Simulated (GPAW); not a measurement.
# Core-hole calculation of the Si K edge in Si on a B site in HfB2

Aim: near-edge spectra at the defect, next to it and farther off in Si on a B site in HfB2.

Main program and level: GPAW 26.7.0; X-ray absorption from dipole matrix elements to empty bands, plane-wave PAW PBE, without spin-orbit coupling.

**1. Set-up**

The cell holds 24 atoms: 8 Hf, 1 Si and 15 B. Cell: a = 6.280 Å, b = 6.280 Å, c = 6.960 Å, α = 90.0°, β = 90.0°, γ = 120.0°. It derives from HfB2. Si on a B site, neutral, in a 24-site supercell of HfB2.

Coordinates:

```xyz
24
Lattice="6.2800 0.0000 0.0000 -3.1400 5.4386 0.0000 0.0000 0.0000 6.9600" Properties=species:S:1:pos:R:3 pbc="T T T"
Hf    3.1394    5.4359    6.9581
Hf    3.1238    5.4008    3.4526
Hf   -1.5700    2.7193    0.0000
Hf    0.0151    5.4236    0.0133
Hf   -1.5700    2.7193    3.4800
Hf    3.1519    0.0231    3.4970
Hf    1.5788    2.6991    0.0002
Hf    1.5886    2.7034    3.4725
Si    1.5750    0.9493    1.7465
B     1.5700    0.9064    5.2200
B     0.0184    3.6163    1.7330
B     4.7130    0.9538    1.7654
B     0.0000    3.6258    5.2200
B     4.7100    0.9064    5.2200
B     3.1400    3.6258    1.7400
B     3.1400    3.6258    5.2200
B     0.0205    1.7897    1.7422
B     0.0000    1.8129    5.2200
B    -1.5633    4.5464    1.7574
B     3.1728    1.7841    1.7600
B    -1.5700    4.5322    5.2200
B     3.1400    1.8129    5.2200
B     1.5700    4.5322    1.7400
B     1.5700    4.5322    5.2200
```

**2. Relaxation**

The cell was built by hand, so its atoms are relaxed first: near-edge features follow bond lengths closely.

relax.py reads:

```python
import numpy as np
from ase import Atoms
from ase.parallel import parprint, paropen
from gpaw import GPAW, PW, FermiDirac, Mixer, MixerDif, setup_paths
from ase.optimize import BFGS

atoms = Atoms('Hf8SiB15',
    cell=[[6.28, 0, 0],
     [-3.14, 5.43863954, 0],
     [0, 0, 6.96]],
    scaled_positions=[[0.9996505, 0.9995006, 0.9997254],
     [0.9939308, 0.9930343, 0.496063],
     [0, 0.5, 0],
     [0.5010141, 0.9972259, 0.0019049],
     [0, 0.5, 0.5],
     [0.5040154, 0.0042439, 0.5024377],
     [0.4995394, 0.4962808, 0.0000263],
     [0.5014903, 0.4970645, 0.4989201],
     [0.338063, 0.1745416, 0.250938],
     [0.3333333, 0.1666667, 0.75],
     [0.3354001, 0.6649311, 0.2489943],
     [0.8381651, 0.1753716, 0.2536501],
     [0.3333333, 0.6666667, 0.75],
     [0.8333333, 0.1666667, 0.75],
     [0.8333333, 0.6666667, 0.25],
     [0.8333333, 0.6666667, 0.75],
     [0.1678001, 0.3290694, 0.2503212],
     [0.1666667, 0.3333333, 0.75],
     [0.169034, 0.8359437, 0.2524963],
     [0.6692528, 0.3280454, 0.2528774],
     [0.1666667, 0.8333333, 0.75],
     [0.6666667, 0.3333333, 0.75],
     [0.6666667, 0.8333333, 0.25],
     [0.6666667, 0.8333333, 0.75]],
    magmoms=[0.0, 0.0, 0.0, 0.0, 0.0, 0.0, 0.0, 0.0, 0.5, 0.0, 0.0, 0.0, 0.0, 0.0, 0.0, 0.0, 0.0, 0.0, 0.0, 0.0, 0.0, 0.0, 0.0, 0.0],
    pbc=True)
atoms.calc = GPAW(legacy_gpaw=True, mode=PW(400), xc='PBE', setups={},
    kpts={'size': (3, 3, 3), 'gamma': True}, occupations=FermiDirac(0.08),
    charge=0, mixer=MixerDif(0.05, 8, 50), maxiter=150,
    convergence={'density': 0.0001}, txt='relax.txt')
steps = []
opt = BFGS(atoms, logfile='-')
opt.attach(lambda: steps.append([atoms.get_potential_energy(), float(np.linalg.norm(atoms.get_forces(), axis=1).max())]))
done = opt.run(fmax=0.06, steps=35)
out = dict(done=bool(done), steps=steps, frac=atoms.get_scaled_positions().tolist())
import json
with paropen('out.json', 'w') as f:
    json.dump(out, f)
```

The run is started by

```
OMP_NUM_THREADS=1 mpirun -n 4 gpaw python relax.py
```

Numbers of over 12 decimals in the logs are rounded to 6 here.

The log of the run:

```text
Input parameters:
  convergence: {density: 0.0001}
  kpts: {gamma: True,
         size: (3, 3, 3)}
  maxiter: 150
  mixer: {backend: pulay,
          beta: 0.05,
          method: difference,
          nmaxold: 8,
          weight: 50}
  mode: {ecut: 400.0,
         name: pw}
  occupations: {fixmagmom: False,
                name: fermi-dirac,
                width: 0.08}
  xc: PBE

Initialize ...

[...]
22 B    -0.00232    0.00300    0.00701
 23 B     0.00764    0.00083    0.00480
Step     Time          Energy          fmax
BFGS:    0 20:31:14     -185.827213        5.212020
BFGS:    1 20:33:04     -186.664252        2.371040
BFGS:    2 20:34:48     -187.004192        0.434696
BFGS:    3 20:36:21     -187.018940        0.245178
BFGS:    4 20:37:42     -187.024441        0.145031
BFGS:    5 20:38:57     -187.026227        0.072758
BFGS:    6 20:39:54     -187.026624        0.035983
[key lines of the parts left out:]
Converged after 9 iterations.
Dipole moment: (1.206926, 0.409816, 5.322811) |e|*Ang
Free energy:   -187.026624
Fermi level: 12.63946
```

The job ended after 11 min (4 MPI ranks of Arm Neoverse V2, shared host; peak memory 0.63 GiB; 45 min of CPU time).

In 6 steps the energy fell by 1195 meV (energies extrapolated to zero smearing) and the largest force to 0.036 eV/Å. Atom 17 (B; the text counts from 1, the script from 0) is among those that moved most, by 0.14 Å.

**3. The field without a hole**

A plain self-consistent run shows whether there is a gap and which moments survive; both decide the set-up of the core-hole run.

scf.py reads:

```python
import numpy as np
from ase import Atoms
from ase.parallel import parprint, paropen
from gpaw import GPAW, PW, FermiDirac, Mixer, MixerDif, setup_paths
from gpaw.test import gen
setup_paths.insert(0, '.')
gen('Si', name='nch1s', xcname='PBE', corehole=(1, 0, 0), write_xml=True)
from gpaw.mpi import world
world.barrier()

atoms = Atoms('Hf8SiB15',
    cell=[[6.28, 0, 0],
     [-3.14, 5.43863954, 0],
     [0, 0, 6.96]],
    scaled_positions=[[0.9946544, 0.9967876, 0.9947128],
     [0.9947491, 0.9968474, 0.5059151],
     [0.0007197, 0.4998325, 0.9969788],
     [0.5038218, 0.9968478, 0.9946189],
     [0.0008137, 0.4998688, 0.5039026],
     [0.503714, 0.9967937, 0.5060882],
     [0.5036423, 0.5057432, 0.9944615],
     [0.5036541, 0.5057803, 0.5059902],
     [0.3344857, 0.1666309, 0.2502328],
     [0.3336603, 0.1663057, 0.7501102],
     [0.3344655, 0.6667022, 0.2502817],
     [0.8342954, 0.1662408, 0.2507874],
     [0.3320901, 0.6655653, 0.7502938],
     [0.8346692, 0.1680814, 0.7504086],
     [0.834108, 0.6665456, 0.2501518],
     [0.8346511, 0.6655897, 0.7501329],
     [0.1567243, 0.3444693, 0.2502833],
     [0.1673955, 0.3325529, 0.7500924],
     [0.1564088, 0.8108581, 0.2506931],
     [0.6901205, 0.3444326, 0.2508985],
     [0.1674716, 0.8339218, 0.7504343],
     [0.6663552, 0.3326509, 0.7504051],
     [0.6675074, 0.8331142, 0.250248],
     [0.6671771, 0.8330905, 0.7502303]],
    magmoms=[0.0, 0.0, 0.0, 0.0, 0.0, 0.0, 0.0, 0.0, 0.5, 0.0, 0.0, 0.0, 0.0, 0.0, 0.0, 0.0, 0.0, 0.0, 0.0, 0.0, 0.0, 0.0, 0.0, 0.0],
    pbc=True)
atoms.calc = calc = GPAW(legacy_gpaw=True, mode=PW(400), xc='PBE', setups={8: 'nch1s'},
    kpts={'size': (3, 3, 3), 'gamma': True}, occupations=FermiDirac(0.05),
    charge=0, mixer=MixerDif(0.05, 8, 50), maxiter=150,
    convergence={'density': 0.0001}, txt='scf.txt')
energy = atoms.get_potential_energy() + calc.get_reference_energy()
ef = calc.get_fermi_level()
out = dict(energy=energy, fermi=ef, forces=atoms.get_forces().tolist(), magmoms=atoms.get_magnetic_moments().tolist())
parprint(f'all-electron energy {energy:.4f} eV, Fermi level {ef:.4f} eV')
ev = np.array([[calc.get_eigenvalues(k, s) for k in range(len(calc.get_ibz_k_points()))] for s in range(calc.get_number_of_spins())])
out['homo'], out['lumo'], out['counts'] = ev[ev < ef].max(), ev[ev > ef].min(), sorted(set((ev < ef).sum((0, 2)).tolist()))
out['filled'] = (ev[:, 0] < ef).sum(1).tolist()
import json
with paropen('out.json', 'w') as f:
    json.dump(out, f)
```

The run is started by

```
OMP_NUM_THREADS=1 mpirun -n 4 gpaw python scf.py
```

The log of the run:

```text
Input parameters:
  convergence: {density: 0.0001}
  kpts: {gamma: True,
         size: (3, 3, 3)}
  maxiter: 150
  mixer: {backend: pulay,
          beta: 0.05,
          method: difference,
          nmaxold: 8,
          weight: 50}
  mode: {ecut: 400.0,
         name: pw}
  occupations: {fixmagmom: False,
                name: fermi-dirac,
                width: 0.05}
  setups: {8: nch1s}
  xc: PBE

Initialize ...

[... PAW data sets ...]

Reference energy: -3297017.610205  # eV

Spin-polarized calculation.
Initial magnetic moment: 0.500000

[... convergence settings ...]
Symmetries present (total): 1
  [... symmetry matrices ...]

27 k-points: 3 x 3 x 3 Monkhorst-Pack grid
14 k-points in the irreducible part of the Brillouin zone
       k-points in crystal coordinates                weights
   0:     0.00000000    0.00000000    0.00000000          1/27
   1:     0.00000000    0.00000000    0.33333333          2/27
   2:     0.00000000    0.33333333   -0.33333333          2/27
   3:     0.00000000    0.33333333    0.00000000          2/27
   4:     0.00000000    0.33333333    0.33333333          2/27
   5:     0.33333333   -0.33333333   -0.33333333          2/27
   6:     0.33333333   -0.33333333    0.00000000          2/27
   7:     0.33333333   -0.33333333    0.33333333          2/27
   8:     0.33333333    0.00000000   -0.33333333          2/27
   9:     0.33333333    0.00000000    0.00000000          2/27
          ...
  13:     0.33333333    0.33333333    0.33333333          2/27

Wave functions: Plane wave expansion
  Cutoff energy: 400.000 eV
  Number of coefficients (min, max): 4302, 4337
  Pulay-stress correction: 0.000000 eV/Ang^3 (de/decut=0.000000)
  Using FFTW library
  Wavefunction extrapolation:
    Improved wavefunction reuse through dual PAW basis

Occupation numbers: Fermi-Dirac:
  width: 0.0500  # eV

Eigensolver
   Davidson(niter=2)

Densities:
  Coarse grid: 30*30*35 grid
  Fine grid: 60*60*70 grid
  Total Charge: 0.000000

Density mixing:
  Method: difference
  Backend: pulay
  Linear mixing parameter: 0.05
  old densities: 8
  Width of damping distribution: 1.1
  Damping of long wavelength oscillations: 50

[... Hamiltonian set-up ...]
Number of atoms: 24
Number of atomic orbitals: 168
Number of bands in calculation: 92
Number of valence electrons: 145
Bands to converge: occupied

... initialized

Initializing position-dependent things.

Density initialized from atomic densities
Creating initial wave functions:
  92 bands from LCAO basis set

              Hf     Hf
        Hf      Hf
         B       B
            B       B
           B  HB   B HB
        Hf      Hf
         B       B
            B       B
           B   Si  B  B

Atomic positions and initial magnetic moments

Positions:
   0 Hf     3.116517    5.421168    6.923201    ( 0.0000,  0.0000,  0.0000)
   1 Hf     3.116924    5.421494    3.521169    ( 0.0000,  0.0000,  0.0000)
   2 Hf    -1.564954    2.718409    6.938972    ( 0.0000,  0.0000,  0.0000)
   3 Hf     0.033899    5.421496    6.922548    ( 0.0000,  0.0000,  0.0000)
   4 Hf    -1.564478    2.718606    3.507162    ( 0.0000,  0.0000,  0.0000)
   5 Hf     0.033392    5.421202    3.522374    ( 0.0000,  0.0000,  0.0000)
   6 Hf     1.574840    2.750555    6.921452    ( 0.0000,  0.0000,  0.0000)
[...]
21 B      3.140187    1.809168    5.222819    ( 0.0000,  0.0000,  0.0000)
  22 B      1.575968    4.531008    1.741726    ( 0.0000,  0.0000,  0.0000)
  23 B      1.573968    4.530879    5.221603    ( 0.0000,  0.0000,  0.0000)

Unit cell:
           periodic     x           y           z      points  spacing
  1. axis:    yes    6.280000    0.000000    0.000000    30     0.1813
  2. axis:    yes   -3.140000    5.438640    0.000000    30     0.1813
  3. axis:    yes    0.000000    0.000000    6.960000    35     0.1989

[...]
iter:  13  -186.965573c  -3.49  -2.97    -0.0000
iter:  14  -186.965553c  -3.79  -3.22    -0.0000
iter:  15  -186.965646c  -4.83  -3.56    +0.0000
iter:  16  -186.965604c  -5.12  -3.64    +0.0000
iter:  17  -186.965611c  -5.51  -3.89    +0.0000
iter:  18  -186.965611c  -6.42  -4.05c   +0.0000
iter:  19  -186.965609c  -6.99  -4.11c   +0.0000
iter:  20  -186.965610c  -6.70  -4.16c   +0.0000
iter:  21  -186.965609c  -7.61c -4.29c   +0.0000

Converged after 21 iterations.

Dipole moment: (1.207268, 0.408196, 5.322074) |e|*Ang

Total magnetic moment: (0.000000, 0.000000, 0.000001)
Local magnetic moments:
   0 Hf ( 0.000000,  0.000000,  0.000000)
   1 Hf ( 0.000000,  0.000000, -0.000000)
   2 Hf ( 0.000000,  0.000000,  0.000000)
   3 Hf ( 0.000000,  0.000000,  0.000000)
   4 Hf ( 0.000000,  0.000000,  0.000000)
   5 Hf ( 0.000000,  0.000000, -0.000000)
   6 Hf ( 0.000000,  0.000000,  0.000000)
   7 Hf ( 0.000000,  0.000000, -0.000000)
   8 Si ( 0.000000,  0.000000, -0.000000)
   9 B  ( 0.000000,  0.000000,  0.000000)
  10 B  ( 0.000000,  0.000000,  0.000000)
  11 B  ( 0.000000,  0.000000,  0.000000)
  12 B  ( 0.000000,  0.000000,  0.000000)
  13 B  ( 0.000000,  0.000000,  0.000000)
  14 B  ( 0.000000,  0.000000,  0.000000)
  15 B  ( 0.000000,  0.000000,  0.000000)
[...]
21 B  ( 0.000000,  0.000000, -0.000000)
  22 B  ( 0.000000,  0.000000, -0.000000)
  23 B  ( 0.000000,  0.000000, -0.000000)

Energy contributions relative to reference atoms: (reference = -3297017.610205)

Kinetic:       +267.189539
Potential:     -231.122230
External:        +0.000000
XC:            -219.428646
Entropy (-ST):   -0.053087
Local:           -3.577729
SIC:             +0.000000
--------------------------
Free energy:   -186.992152
Extrapolated:  -186.965609

Spin contamination: 0.000002 electrons
Showing only first 2 kpts
                      Up                     Down
 Kpt  Band  Eigenvalues  Occupancy  Eigenvalues  Occupancy
  0    70     11.70163    1.00000     11.70162    1.00000
  0    71     13.10516    0.00005     13.10516    0.00005
  0    72     13.10590    0.00005     13.10590    0.00005
  0    73     13.87677    0.00000     13.87677    0.00000

  1    70     11.99847    1.00000     11.99847    1.00000
  1    71     13.52765    0.00000     13.52765    0.00000
  1    72     13.52849    0.00000     13.52849    0.00000
  1    73     14.03726    0.00000     14.03726    0.00000

Fermi level: 12.61084

No gap
No difference between direct/indirect transitions

Forces in eV/Ang:
  0 Hf   -0.00233   -0.00326    0.00355
  1 Hf   -0.00735   -0.01241   -0.00611
  2 Hf   -0.00170   -0.00276    0.01555
  3 Hf    0.00310   -0.01287    0.01486
  4 Hf   -0.00402   -0.00516   -0.02820
  5 Hf    0.00931   -0.00512   -0.01236
  6 Hf    0.00061    0.01624    0.02289
[...]
21 B     0.00726    0.00566   -0.00338
 22 B    -0.00224    0.00331    0.00664
 23 B     0.00771    0.00145    0.00578
Scalar-relativistic atomic PBE calculation for Si (Silicon, Z=14)
Core hole in 1s state (1s occupation: 2.0)
450 radial gridpoints.
|------------------------------------------------|
|------------------------------------------------|
[... the atom generator's iteration count ...]

Energy contributions:
-------------------------
Kinetic:     +290.505138
XC:           -20.648327
Potential:   -559.674629
-------------------------
Total:       -289.817817

state      eigenvalue         ekin         rmax
-----------------------------------------------
1s^2.0 :   -65.623113    92.786473        0.073
2s^2.0 :    -5.126087    13.134468        0.455
2p^6.0 :    -3.511732    12.248328        0.388
3s^2.0 :    -0.397334     1.579131        1.789
3p^2.0 :    -0.149969     1.007513        2.155
-----------------------------------------------
(units: Bohr and Hartree)

Generating PAW setup
Kinetic energy of the core from tauc = 285.948705
Cutoffs:
rc(s)=2.000
rc(p)=2.000
rc(d)=2.000
rc(vbar)=1.800
rc(comp)=2.000
rc(nct)=2.000

Kinetic energy of the core states: 285.331851
Charge: 0.0
Core electrons: 10.0
Valence electrons: 4.0
Pseudo-core charge: 0.181389
Shape function alpha=2.500
Pseudo-electron charge 4.411452
state    eigenvalue         norm
--------------------------------
3s(2) :    -0.397334     1.109262
*s    :     0.602666
3p(2) :    -0.149969     1.005769
*p    :     0.850031
*d    :     0.000000
--------------------------------

Diagonalizing with gridspacing h=0.050

state   all-electron     PAW
-------------------------------
3s:      -0.397334    -0.397486
3p:      -0.149969    -0.150100
*d:                    0.031888
*f:                    0.068154
-------------------------------
all-electron energy -3297204.5758 eV, Fermi level 12.6108 eV
```

Wall time 2.5 min (4 MPI ranks); peak memory 0.55 GiB; 9.9 min of CPU time.

The mesh shows no gap, so the system is treated as a metal and the core electron is put at the Fermi level (neutral cell).

**4. Cell without a hole, the energy reference**

The photon energy needs a difference of total energies, so the cell and mesh of the coming hole run are first run without a hole.

Edit scf.py of step 3 so:

```diff
@@ -41,3 +41,3 @@
 atoms.calc = calc = GPAW(legacy_gpaw=True, mode=PW(400), xc='PBE', setups={8: 'nch1s'},
-    kpts={'size': (3, 3, 3), 'gamma': True}, occupations=FermiDirac(0.05),
+    kpts={'size': (4, 4, 3), 'gamma': True}, occupations=FermiDirac(0.1),
     charge=0, mixer=MixerDif(0.05, 8, 50), maxiter=150,
```

The log of the run:

```text
Input parameters:
  convergence: {density: 0.0001}
  kpts: {gamma: True,
         size: (4, 4, 3)}
  maxiter: 150
  mixer: {backend: pulay,
          beta: 0.05,
          method: difference,
          nmaxold: 8,
          weight: 50}
  mode: {ecut: 400.0,
         name: pw}
  occupations: {fixmagmom: False,
                name: fermi-dirac,
                width: 0.1}
  setups: {8: nch1s}
  xc: PBE

Initialize ...

[...]
3s(2) :    -0.397334     1.109262
*s    :     0.602666
3p(2) :    -0.149969     1.005769
*p    :     0.850031
*d    :     0.000000
--------------------------------

Diagonalizing with gridspacing h=0.050

state   all-electron     PAW
-------------------------------
3s:      -0.397334    -0.397486
3p:      -0.149969    -0.150100
*d:                    0.031888
*f:                    0.068154
-------------------------------
all-electron energy -3297204.3725 eV, Fermi level 13.2689 eV
[key lines of the parts left out:]
Converged after 24 iterations.
Dipole moment: (1.201851, 0.419686, 5.331941) |e|*Ang
Free energy:   -186.828472
Fermi level: 13.26892
```

The job ended after 4.6 min (4 MPI ranks; peak memory 0.61 GiB; 18 min of CPU time).

Reference energy: -3297204.373 eV with the cores included.

[end of part 1 of 3]

[Banner, clock and machine lines of the logs are left out without a mark of their own.]

[Logs are printed without paths, hosts, clocks, repeated set-up lines and the standing remarks that a program may print on its own settings, such as how far it seeks lower states.]

[Hosts, paths, dates, database ids (printed as entryN), source tags and the programs' standing remarks are cut or masked in the printed files.]

[Lists of maxima count a maximum above −3 eV only where it reaches 4 % of the highest in the window and stands out from its surroundings by 2 % of it (1.5 % where it reaches 55 %); shoulders and weaker maxima are passed over, and of the rest the first, up to two pre-edge ones and the few strongest are named.]
